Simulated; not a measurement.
# Charge state +2 of I_N in Li9S3N (Pm-3m)

Wanted: the geometry of I_N at charge +2 in Li9S3N (Pm-3m), and the states that it brings. We take a cell of 104 host atoms with 1 N taken out and 1 I put in.

Main program and level: unnamed code; plane-wave PAW DFT, PBEsol and LDA; relaxation and single points of a defect supercell at fixed charge in a uniform background.

## (1) The structure

The cell holds 104 atoms: 72 Li, 24 S, 7 N and 1 I. Its edges and angles: a = 10.909 Å, b = 10.909 Å, c = 10.909 Å, α = 90.0°, β = 90.0°, γ = 90.0°. It derives from Li9S3N (space group Pm-3m). Nearest the centre at fractional (0.500, 0.500, 0.500): I104 at 0.00 Å, Li3 at 2.05 Å, Li27 at 2.05 Å, Li19 at 2.05 Å, Li60 at 2.05 Å, Li93 at 2.05 Å, Li69 at 2.05 Å, Li44 at 2.05 Å. The cell carries charge +2.

The host's dielectric constants go in as inputs: 4.54 for the electrons alone, 11.18 with the ions, from a response run on this crystal (DFPT, PBEsol) at that run's own cell.

The cell's shortest repeat is 10.9 Å.

## (2) Geometry, PBEsol

Random displacements of about 0.05 Å break the site symmetry at the start, so that the relaxation can reach a distorted minimum if there is one. Forces are taken at one point at (¼, ¼, ¼). The cell holds 2 electrons fewer than the neutral one, with a uniform background that keeps it neutral on the whole.

qp2.relax/input.yaml reads:

```yaml
crystal:
  lattice:
    - [10.90945604, 0.0, 0.0]
    - [0.0, 10.90945604, 0.0]
    - [0.0, 0.0, 10.90945604]
  atoms:
    - { symbol: Li, position: [0.39151863, 0.10848137, 0.39151863] }
    - { symbol: Li, position: [0.10848137, 0.10848137, 0.10848137] }
    - { symbol: Li, position: [0.39151863, 0.39151863, 0.39151863] }
    - { symbol: Li, position: [0.10848137, 0.39151863, 0.10848137] }
    - { symbol: Li, position: [0.39151863, 0.10848137, 0.10848137] }
    - { symbol: Li, position: [0.39151863, 0.39151863, 0.10848137] }
    - { symbol: Li, position: [0.25, 0.25, 0.25] }
    - { symbol: Li, position: [0.10848137, 0.39151863, 0.39151863] }
    - { symbol: Li, position: [0.10848137, 0.10848137, 0.39151863] }
    - { symbol: S, position: [0.25, 0.25, 0.0] }
    - { symbol: S, position: [0.0, 0.25, 0.25] }
    - { symbol: S, position: [0.25, 0.0, 0.25] }
    - { symbol: "N", position: [0.0, 0.0, 0.0] }
    - { symbol: Li, position: [0.39151863, 0.10848137, 0.89151863] }
    - { symbol: Li, position: [0.10848137, 0.10848137, 0.60848137] }
    - { symbol: Li, position: [0.39151863, 0.39151863, 0.89151863] }
    - { symbol: Li, position: [0.10848137, 0.39151863, 0.60848137] }
    - { symbol: Li, position: [0.39151863, 0.10848137, 0.60848137] }
    - { symbol: Li, position: [0.39151863, 0.39151863, 0.60848137] }
    - { symbol: Li, position: [0.25, 0.25, 0.75] }
    - { symbol: Li, position: [0.10848137, 0.39151863, 0.89151863] }
    - { symbol: Li, position: [0.10848137, 0.10848137, 0.89151863] }
    - { symbol: S, position: [0.25, 0.25, 0.5] }
    - { symbol: S, position: [0.0, 0.25, 0.75] }
    - { symbol: S, position: [0.25, 0.0, 0.75] }
    - { symbol: "N", position: [0.0, 0.0, 0.5] }
    - { symbol: Li, position: [0.39151863, 0.60848137, 0.39151863] }
    - { symbol: Li, position: [0.10848137, 0.60848137, 0.10848137] }
    - { symbol: Li, position: [0.39151863, 0.89151863, 0.39151863] }
    - { symbol: Li, position: [0.10848137, 0.89151863, 0.10848137] }
    - { symbol: Li, position: [0.39151863, 0.60848137, 0.10848137] }
    - { symbol: Li, position: [0.39151863, 0.89151863, 0.10848137] }
    - { symbol: Li, position: [0.25, 0.75, 0.25] }
    - { symbol: Li, position: [0.10848137, 0.89151863, 0.39151863] }
    - { symbol: Li, position: [0.10848137, 0.60848137, 0.39151863] }
    - { symbol: S, position: [0.25, 0.75, 0.0] }
    - { symbol: S, position: [0.0, 0.75, 0.25] }
    - { symbol: S, position: [0.25, 0.5, 0.25] }
    - { symbol: "N", position: [0.0, 0.5, 0.0] }
    - { symbol: Li, position: [0.39151863, 0.60848137, 0.89151863] }
    - { symbol: Li, position: [0.10848137, 0.60848137, 0.60848137] }
    - { symbol: Li, position: [0.39151863, 0.89151863, 0.89151863] }
    - { symbol: Li, position: [0.10848137, 0.89151863, 0.60848137] }
    - { symbol: Li, position: [0.39151863, 0.60848137, 0.60848137] }
    - { symbol: Li, position: [0.39151863, 0.89151863, 0.60848137] }
    - { symbol: Li, position: [0.25, 0.75, 0.75] }
    - { symbol: Li, position: [0.10848137, 0.89151863, 0.89151863] }
    - { symbol: Li, position: [0.10848137, 0.60848137, 0.89151863] }
    - { symbol: S, position: [0.25, 0.75, 0.5] }
    - { symbol: S, position: [0.0, 0.75, 0.75] }
    - { symbol: S, position: [0.25, 0.5, 0.75] }
    - { symbol: "N", position: [0.0, 0.5, 0.5] }
    - { symbol: Li, position: [0.89151863, 0.10848137, 0.39151863] }
    - { symbol: Li, position: [0.60848137, 0.10848137, 0.10848137] }
    - { symbol: Li, position: [0.89151863, 0.39151863, 0.39151863] }
    - { symbol: Li, position: [0.60848137, 0.39151863, 0.10848137] }
    - { symbol: Li, position: [0.89151863, 0.10848137, 0.10848137] }
    - { symbol: Li, position: [0.89151863, 0.39151863, 0.10848137] }
    - { symbol: Li, position: [0.75, 0.25, 0.25] }
    - { symbol: Li, position: [0.60848137, 0.39151863, 0.39151863] }
    - { symbol: Li, position: [0.60848137, 0.10848137, 0.39151863] }
    - { symbol: S, position: [0.75, 0.25, 0.0] }
    - { symbol: S, position: [0.5, 0.25, 0.25] }
    - { symbol: S, position: [0.75, 0.0, 0.25] }
    - { symbol: "N", position: [0.5, 0.0, 0.0] }
    - { symbol: Li, position: [0.89151863, 0.10848137, 0.89151863] }
    - { symbol: Li, position: [0.60848137, 0.10848137, 0.60848137] }
    - { symbol: Li, position: [0.89151863, 0.39151863, 0.89151863] }
    - { symbol: Li, position: [0.60848137, 0.39151863, 0.60848137] }
    - { symbol: Li, position: [0.89151863, 0.10848137, 0.60848137] }
    - { symbol: Li, position: [0.89151863, 0.39151863, 0.60848137] }
    - { symbol: Li, position: [0.75, 0.25, 0.75] }
    - { symbol: Li, position: [0.60848137, 0.39151863, 0.89151863] }
    - { symbol: Li, position: [0.60848137, 0.10848137, 0.89151863] }
    - { symbol: S, position: [0.75, 0.25, 0.5] }
    - { symbol: S, position: [0.5, 0.25, 0.75] }
    - { symbol: S, position: [0.75, 0.0, 0.75] }
    - { symbol: "N", position: [0.5, 0.0, 0.5] }
    - { symbol: Li, position: [0.89151863, 0.60848137, 0.39151863] }
    - { symbol: Li, position: [0.60848137, 0.60848137, 0.10848137] }
    - { symbol: Li, position: [0.89151863, 0.89151863, 0.39151863] }
    - { symbol: Li, position: [0.60848137, 0.89151863, 0.10848137] }
    - { symbol: Li, position: [0.89151863, 0.60848137, 0.10848137] }
    - { symbol: Li, position: [0.89151863, 0.89151863, 0.10848137] }
    - { symbol: Li, position: [0.75, 0.75, 0.25] }
    - { symbol: Li, position: [0.60848137, 0.89151863, 0.39151863] }
    - { symbol: Li, position: [0.60848137, 0.60848137, 0.39151863] }
    - { symbol: S, position: [0.75, 0.75, 0.0] }
    - { symbol: S, position: [0.5, 0.75, 0.25] }
    - { symbol: S, position: [0.75, 0.5, 0.25] }
    - { symbol: "N", position: [0.5, 0.5, 0.0] }
    - { symbol: Li, position: [0.89151863, 0.60848137, 0.89151863] }
    - { symbol: Li, position: [0.60848137, 0.60848137, 0.60848137] }
    - { symbol: Li, position: [0.89151863, 0.89151863, 0.89151863] }
    - { symbol: Li, position: [0.60848137, 0.89151863, 0.60848137] }
    - { symbol: Li, position: [0.89151863, 0.60848137, 0.60848137] }
    - { symbol: Li, position: [0.89151863, 0.89151863, 0.60848137] }
    - { symbol: Li, position: [0.75, 0.75, 0.75] }
    - { symbol: Li, position: [0.60848137, 0.89151863, 0.89151863] }
    - { symbol: Li, position: [0.60848137, 0.60848137, 0.89151863] }
    - { symbol: S, position: [0.75, 0.75, 0.5] }
    - { symbol: S, position: [0.5, 0.75, 0.75] }
    - { symbol: S, position: [0.75, 0.5, 0.75] }
    - { symbol: I, position: [0.5, 0.5, 0.5] }
  host:
    repeats: [2, 2, 2]
    atoms:
      - { symbol: Li, position: [0.78303726, 0.21696274, 0.78303726] }
      - { symbol: Li, position: [0.21696274, 0.21696274, 0.21696274] }
      # ... 11 more atoms of the perfect host
total_charge: 2
basis:
  ecutwfc: 420
  xc_grid: 2
hamiltonian:
  xc: pbesol
kpoints:
  mp_grid: { grid: [1, 1, 1], shift: [0.25, 0.25, 0.25] }
scf:
  occupations: { method: fixed }
  max_iter: 100
output:
  forces: true
  charged_corrections:
    epsilon: 4.54
    static_epsilon: 11.18
    defect_position: [0.5, 0.5, 0.5]
relax:
  f_tol: 0.02
  max_steps: 80
  random_displacement: { amplitude: 0.05, seed: 9117 }
checkpoint:
  write: "../qp2.relax.run"
  compress: false
  write_wavefunctions: true
  write_every: 100000
```

Command:

```bash
> dft run input.yaml --threads 4 --pin off --max-ram 7536MiB --backend cpu --events-out ev --progress --plain --runs-dir out
```

Numbers of over 12 decimals in the logs are rounded to 6 here.

What it wrote:

```text
[... repeated set-up lines and file paths are left out, and long positions are rounded to six places ...]
Engine: dft, x86_64-unknown-linux-gnu
Pseudopotentials: kind: paw
Pseudopotential: Li, paw, valence charge 3, recommended cutoff 420 eV (normal), Li.paw
Pseudopotential: S, paw, valence charge 6, recommended cutoff 420 eV (normal), S.paw
Pseudopotential: N, paw, valence charge 5, recommended cutoff 420 eV (normal), N.paw
Pseudopotential: I, paw, valence charge 17, recommended cutoff 420 eV (normal), I.paw
Functional definition: PBEsol
  exchange = pbesol_x
  correlation = pbesol_c
Crystal: 104 atoms, lattice volume = 1298.402 Å³
Basis set: ecut = 420 eV, 25413 PW (Γ), exchange–correlation on 150×150×150 points (8 copies of the dense FFT grid, shifted against one another)
Bands: 309, of which v1, the nominal top of the filled ones, is band 205 counted from 1 (204 counted from 0)
Symmetry: 1 space group operations
k-points: 1
Non-local potential: Li, projectors of the file, l = 0: 3, l = 1: 2, l = 2: 1
Non-local potential: S, projectors of the file, l = 0: 2, l = 1: 2, l = 2: 2
Non-local potential: N, projectors of the file, l = 0: 2, l = 1: 2, l = 2: 1
Non-local potential: I, projectors of the file, l = 0: 2, l = 1: 2, l = 2: 2, l = 3: 2
PAW form: soft (Blöchl's): semilocal exchange-correlation on the pseudo side does not see the compensation charge
PAW frozen core: S, regenerated for the run's functional, and the local potential with it (the file was generated under x = pbe(κ = 0.804, μ = 0.219515), c = pbe(β = 0.066725))
PAW frozen core: N, regenerated for the run's functional, and the local potential with it (the file was generated under x = pbe(κ = 0.804, μ = 0.219515), c = pbe(β = 0.066725))
PAW frozen core: I, regenerated for the run's functional, and the local potential with it (the file was generated under x = pbe(κ = 0.804, μ = 0.219515), c = pbe(β = 0.066725))
PAW one-centre angular grid: Li, 110 points (default); XC on 64 Gauss nodes
PAW one-centre angular grid: S, 110 points (default); XC on 64 Gauss nodes
PAW one-centre angular grid: N, 110 points (default); XC on 64 Gauss nodes
PAW one-centre angular grid: I, 590 points (default); XC on 64 Gauss nodes
Initial density: superposition of atomic densities (neutral atoms scaled as one to the charged cell's electrons: chi_scale 0, normalization atom), corrected by the library's trained network
Initial wavefunctions: pseudopotential atomic-orbital guess
Functional: x = pbesol(κ = 0.804, μ = 0.123457), c = pbesol(β = 0.046)
SCF iter   1: F=—  HF=-46045.477750 eV  |F-HF|=—  |Δ(HF+E_count)|=         —  Δρ=4.32e-3  dr2=3.90e-1  ethr=1.77e-3  ⟨swp⟩=7.0  Hψ=901  notcnv=0  defer=102
preconditioner: auto → Resta (q_TF=auto, 2.251 Å⁻¹)  ε∞=3.3  [insulator: Δε(μ)=1.570 eV  Ē_g=10.761 eV  n_scr=250 (ndim 8)  ℏωp=16.4 eV  f_vac=0.000  ε∞_Penn≈3.3]
SCF iter   2: F=—  HF=-46045.358287 eV  |F-HF|=—  |Δ(HF+E_count)|=   1.19e-1  Δρ=2.17e-3  dr2=9.74e-2  ethr=9.51e-5  ⟨swp⟩=2.0  Hψ=524  notcnv=0  defer=102
SCF iter   3: F=—  HF=-46045.328184 eV  |F-HF|=—  |Δ(HF+E_count)|=   3.01e-2  Δρ=1.28e-3  dr2=2.85e-2  ethr=2.38e-5  ⟨swp⟩=3.0  Hψ=419  notcnv=0  defer=102
SCF iter   4: F=—  HF=-46045.322939 eV  |F-HF|=—  |Δ(HF+E_count)|=   5.25e-3  Δρ=5.12e-4  dr2=4.73e-3  ethr=6.96e-6  ⟨swp⟩=2.0  Hψ=318  notcnv=0  defer=102
SCF iter   5: F=—  HF=-46045.321443 eV  |F-HF|=—  |Δ(HF+E_count)|=   1.50e-3  Δρ=1.02e-4  dr2=2.21e-4  ethr=1.15e-6  ⟨swp⟩=2.0  Hψ=412  notcnv=0  defer=102
SCF iter   6: F=—  HF=-46045.321436 eV  |F-HF|=—  |Δ(HF+E_count)|=   6.31e-6  Δρ=4.29e-5  dr2=3.21e-5  ethr=5.38e-8  ⟨swp⟩=2.0  Hψ=338  notcnv=0  defer=102
SCF iter   7: F=—  HF=-46045.321436 eV  |F-HF|=—  |Δ(HF+E_count)|=   2.89e-8  Δρ=2.64e-5  dr2=1.12e-5  ethr=2.44e-9  ⟨swp⟩=5.0  Hψ=830  notcnv=0
SCF iter   8: F=-46045.321435 eV  HF=-46045.321435 eV  |F-HF|=9.73e-8  |Δ(HF+E_count)|=   1.20e-6  Δρ=5.81e-6  dr2=5.54e-7  ethr=2.44e-9  ⟨swp⟩=4.0  Hψ=743  notcnv=0
SCF 1 converged in 8 iterations: F = -46045.321435 eV  dr2 = 5.54e-7
  greatest PAW one-centre occupation: 1.000 electrons in one spin orbital (limit 2), on the Li atom at site 68 (counted from 0), in its partial waves of l = 0
relax step   1: F+E_penalty+E_count = -46045.32143493 eV  Δ(F+E_penalty+E_count) = +0.000e0 eV  max|allowed force component| = 4.102e0 eV/Å  Δτ_max = 0.0000 Å  (8 SCF iters, dr2 threshold 1.00e-5 eV, accepted)
[... the SCF cycles and remarks between the steps are left out from here to the last step ...]
relax step   2: F+E_penalty+E_count = -46052.01973644 eV  Δ(F+E_penalty+E_count) = -6.698e0 eV  max|allowed force component| = 1.887e0 eV/Å  Δτ_max = 0.1950 Å  (6 SCF iters, dr2 threshold 1.00e-4 eV, accepted)
relax step   3: F+E_penalty+E_count = -46054.78781880 eV  Δ(F+E_penalty+E_count) = -2.768e0 eV  max|allowed force component| = 5.182e-1 eV/Å  Δτ_max = 0.1949 Å  (6 SCF iters, dr2 threshold 1.00e-4 eV, accepted)
relax step   4: F+E_penalty+E_count = -46055.57718568 eV  Δ(F+E_penalty+E_count) = -7.894e-1 eV  max|allowed force component| = 9.976e-2 eV/Å  Δτ_max = 0.2000 Å  (7 SCF iters, dr2 threshold 2.02e-5 eV, accepted)
relax step   5: F+E_penalty+E_count = -46055.61721363 eV  Δ(F+E_penalty+E_count) = -4.003e-2 eV  max|allowed force component| = 3.794e-2 eV/Å  Δτ_max = 0.0423 Å  (7 SCF iters, dr2 threshold 6.22e-7 eV, accepted)
SCF iter   1: F=—  HF=-46055.621723 eV  |F-HF|=—  |Δ(HF+E_count)|=         —  Δρ=2.34e-4  dr2=1.19e-3  ethr=4.40e-6  ⟨swp⟩=5.0  Hψ=526  notcnv=0  defer=101
SCF iter   2: F=—  HF=-46055.621493 eV  |F-HF|=—  |Δ(HF+E_count)|=   2.30e-4  Δρ=1.22e-4  dr2=2.22e-4  ethr=2.90e-7  ⟨swp⟩=2.0  Hψ=420  notcnv=0  defer=101
SCF iter   3: F=—  HF=-46055.621478 eV  |F-HF|=—  |Δ(HF+E_count)|=   1.49e-5  Δρ=7.08e-5  dr2=7.99e-5  ethr=5.42e-8  ⟨swp⟩=2.0  Hψ=314  notcnv=0  defer=101
SCF iter   4: F=—  HF=-46055.620083 eV  |F-HF|=—  |Δ(HF+E_count)|=   1.39e-3  Δρ=1.56e-5  dr2=3.64e-6  ethr=1.95e-8  ⟨swp⟩=2.0  Hψ=411  notcnv=0  defer=101
SCF iter   5: F=—  HF=-46055.620083 eV  |F-HF|=—  |Δ(HF+E_count)|=   4.55e-7  Δρ=4.19e-6  dr2=2.13e-7  ethr=8.87e-10  ⟨swp⟩=2.0  Hψ=313  notcnv=0  defer=101
SCF iter   6: F=—  HF=-46055.620083 eV  |F-HF|=—  |Δ(HF+E_count)|=   6.59e-8  Δρ=3.29e-6  dr2=1.64e-7  ethr=2.44e-11  ⟨swp⟩=4.0  Hψ=821  notcnv=0
SCF iter   7: F=-46055.620083 eV  HF=-46055.620083 eV  |F-HF|=6.98e-10  |Δ(HF+E_count)|=   2.57e-8  Δρ=5.07e-7  dr2=3.04e-9  ethr=2.44e-11  ⟨swp⟩=2.0  Hψ=647  notcnv=0
SCF 6 converged in 7 iterations: F = -46055.620083 eV  dr2 = 3.04e-9
relax step   6: F+E_penalty+E_count = -46055.62008260 eV  Δ(F+E_penalty+E_count) = -2.869e-3 eV  max|allowed force component| = 5.893e-3 eV/Å  Δτ_max = 0.0059 Å  (7 SCF iters, accepted)
NSCF: frozen V_eff on 1 k-points
the band table was solved once a step of the walk had ended and its energy, with any forces and stress, was formed, with the checks that follow a solve (1483 applications of the Hamiltonian). They found nothing against the state; [...]
SCF converged after 7 iterations
Free energy (F): -46055.620083 eV
Harris-Foulkes:  -46055.620083 eV  (|F-HF|=6.98e-10)
Internal energy: -46055.620083 eV  (E = F + TS)
E sigma→0 (E₀):  -46055.620083 eV
Fermi energy:    3.949641 eV
--- Per-component energies (eV) ---
  E_band       = -6277.436857
  E_kinetic    = 5315.263585
  E_local      = -14633.450034  (includes V_loc(G=0)·N_el)
  E_nonlocal   = -1467.571546
  E_hartree    = 4915.960425
  E_xc         = -3660.090320
  E_vxc        = -3809.875139  (∫ρ·V_xc dr)
  E_paw        = -21027.270557  (= ΣΔE_a)
  E_vpaw       = -1513.727115  (= ΣTr[D̂ρ^β])
  E_aug_tail   = 0.001905  (compensation charges beyond the density's cutoff)
  E_ewald      = -15500.559158
  E_core_change = 2.095617  (= ΣΔE_core)
  E_smearing   = -0.000000  (= −TS)
  E_closure    = -0.000000  (closes the sum)
  E_deformation_potential = 28.621629  (in the stress; not in F)
  Σ components = -46055.620083   (vs F -46055.620083, Δ=0.00e0)
--- Forces (eV/Å), atoms counted from 1 ---
  atom   1  Li     0.00373918     0.00407617     0.00236621
  atom   2  Li     0.00177521     0.00318603     0.00063623
  atom   3  Li    -0.00259181    -0.00287434     0.00010269
  [... 15 atoms left out ...]
  atom  19  Li     0.00508503     0.00586500     0.00053019
  [... 7 atoms left out ...]
  atom  27  Li     0.00414165     0.00323361     0.00250791
  [... 16 atoms left out ...]
  atom  44  Li    -0.00324651    -0.00482127    -0.00205782
  [... 6 atoms left out ...]
  atom  51  S      0.00164914     0.00124231    -0.00135135
  [... 8 atoms left out ...]
  atom  60  Li     0.00374457     0.00415466     0.00226188
  [... 8 atoms left out ...]
  atom  69  Li    -0.00477120    -0.00388057    -0.00283128
  [... 17 atoms left out ...]
  atom  87  Li    -0.00538404    -0.00538261     0.00005110
  [... 5 atoms left out ...]
  atom  93  Li     0.00243882     0.00239098     0.00040239
  [... 10 atoms left out ...]
  atom 104  I     -0.00035167     0.00002083    -0.00027397
  max |Σ_I F_I| component: 7.88e-6 eV/Å
--- Charged-cell corrections in eV (Makov–Payne, q = +2.000 e, ε = 11.180) ---
  F (periodic)     = -46055.620083  (uncorrected; the corrections below are reported, never added to it)
  E_corr1          = +0.669949  (monopole, q²α_M/2εL)
  F Makov-Payne    = -46054.950134  (F + E_corr1; no measured alignment; for a localised charge, not one spread in a band: unchecked)
  no potential alignment in this run, which stands beside a crystal: run the host's input off dft write-host-input, and read the two finished runs by dft place-levels (neither reads a slab, a wire or a sheet, whose cell leaves a vacuum)
--- Band table (eV) ---
  k-point 0: bands = ["-41.9623", "-41.9615", "-41.9614", "-41.9475", [... 301 left out ...] "12.0257", "12.0589", "12.0594", "12.1437"]
--- Relaxed structure (6 steps of the walk, 6 accepted, 0 SCFs on fresh bases) ---
  F+E_penalty+E_count = -46055.62008260 eV   max|allowed force component| = 5.893e-3 eV/Å
  atoms:
    - { symbol: Li, position: [0.390350, 0.107270, 0.390963] }
    - { symbol: Li, position: [0.105457, 0.106190, 0.105931] }
    - { symbol: Li, position: [0.363751, 0.364667, 0.364241] }
    [... 15 atoms left out ...]
    - { symbol: Li, position: [0.363985, 0.364653, 0.635624] }
    [... 7 atoms left out ...]
    - { symbol: Li, position: [0.364006, 0.635937, 0.364438] }
    [... 16 atoms left out ...]
    - { symbol: Li, position: [0.363767, 0.635721, 0.635381] }
    [... 6 atoms left out ...]
    - { symbol: S, position: [0.245868, 0.500147, 0.753510] }
    [... 8 atoms left out ...]
    - { symbol: Li, position: [0.635029, 0.364699, 0.364439] }
    [... 8 atoms left out ...]
    - { symbol: Li, position: [0.635031, 0.364686, 0.635410] }
    [... 17 atoms left out ...]
    - { symbol: Li, position: [0.635040, 0.635743, 0.364222] }
    [... 5 atoms left out ...]
    - { symbol: Li, position: [0.635068, 0.635957, 0.635610] }
    [... 10 atoms left out ...]
    - { symbol: I, position: [0.499465, 0.500256, 0.499932] }
```

Run time: 78 s. Hardware: 4 threads of Intel Xeon Platinum 8223CL at 3.00GHz (Skylake/Cascade Lake), shared host; peak memory 2.4 GiB.

Relaxation path:

| step | energy less that of the first step (eV) | largest force component (eV/Å) |
| --- | --- | --- |
| 1 | 0.0000 | 4.1025 |
| 2 | -6.6983 | 1.8875 |
| 3 | -9.4664 | 0.5182 |
| 4 | -10.2558 | 0.0998 |
| 5 | -10.2958 | 0.0379 |
| 6 | -10.2986 | 0.0059 |

The atoms that moved most (Å, from the sites as typed, ahead of the random displacement, the mean shift of all atoms taken out):

| atom | dx | dy | dz | length |
| --- | --- | --- | --- | --- |
| Li93 | 0.296 | 0.297 | 0.297 | 0.514 |
| Li3 | -0.297 | -0.296 | -0.297 | 0.514 |
| Li87 | 0.296 | 0.295 | -0.297 | 0.512 |
| Li19 | -0.294 | -0.296 | 0.297 | 0.512 |
| Li69 | 0.296 | -0.296 | 0.295 | 0.511 |
| Li27 | -0.294 | 0.297 | -0.295 | 0.511 |
| Li60 | 0.296 | -0.295 | -0.295 | 0.511 |
| Li44 | -0.297 | 0.294 | 0.294 | 0.511 |

The largest force component ends at 0.0059 eV/Å, within the tolerance of 0.02 eV/Å. The energy fell by 10.30 eV, counted from the randomly displaced start.

Neighbours of I104 at the end:

| atom | distance (Å) |
| --- | --- |
| Li44 | 2.561 |
| Li60 | 2.561 |
| Li69 | 2.561 |
| Li27 | 2.561 |
| Li87 | 2.562 |
| Li19 | 2.562 |
| Li93 | 2.563 |
| Li3 | 2.563 |

(Continued in part 2 of 2.)

[Logs are printed without paths, hosts, clocks, repeated set-up lines and the standing remarks that a program may print on its own settings, such as how far it seeks lower states.]

[Hosts, paths, dates, database ids (printed as entryN), source tags and the programs' standing remarks are cut or masked in the printed files.]

[A defect's name tells the site on which it was built; relaxed atoms can leave that site.]

[For some hosts the program warned that the k-mesh of the response run may be too coarse for force constants and the static dielectric constant; such warnings are not shown here.]
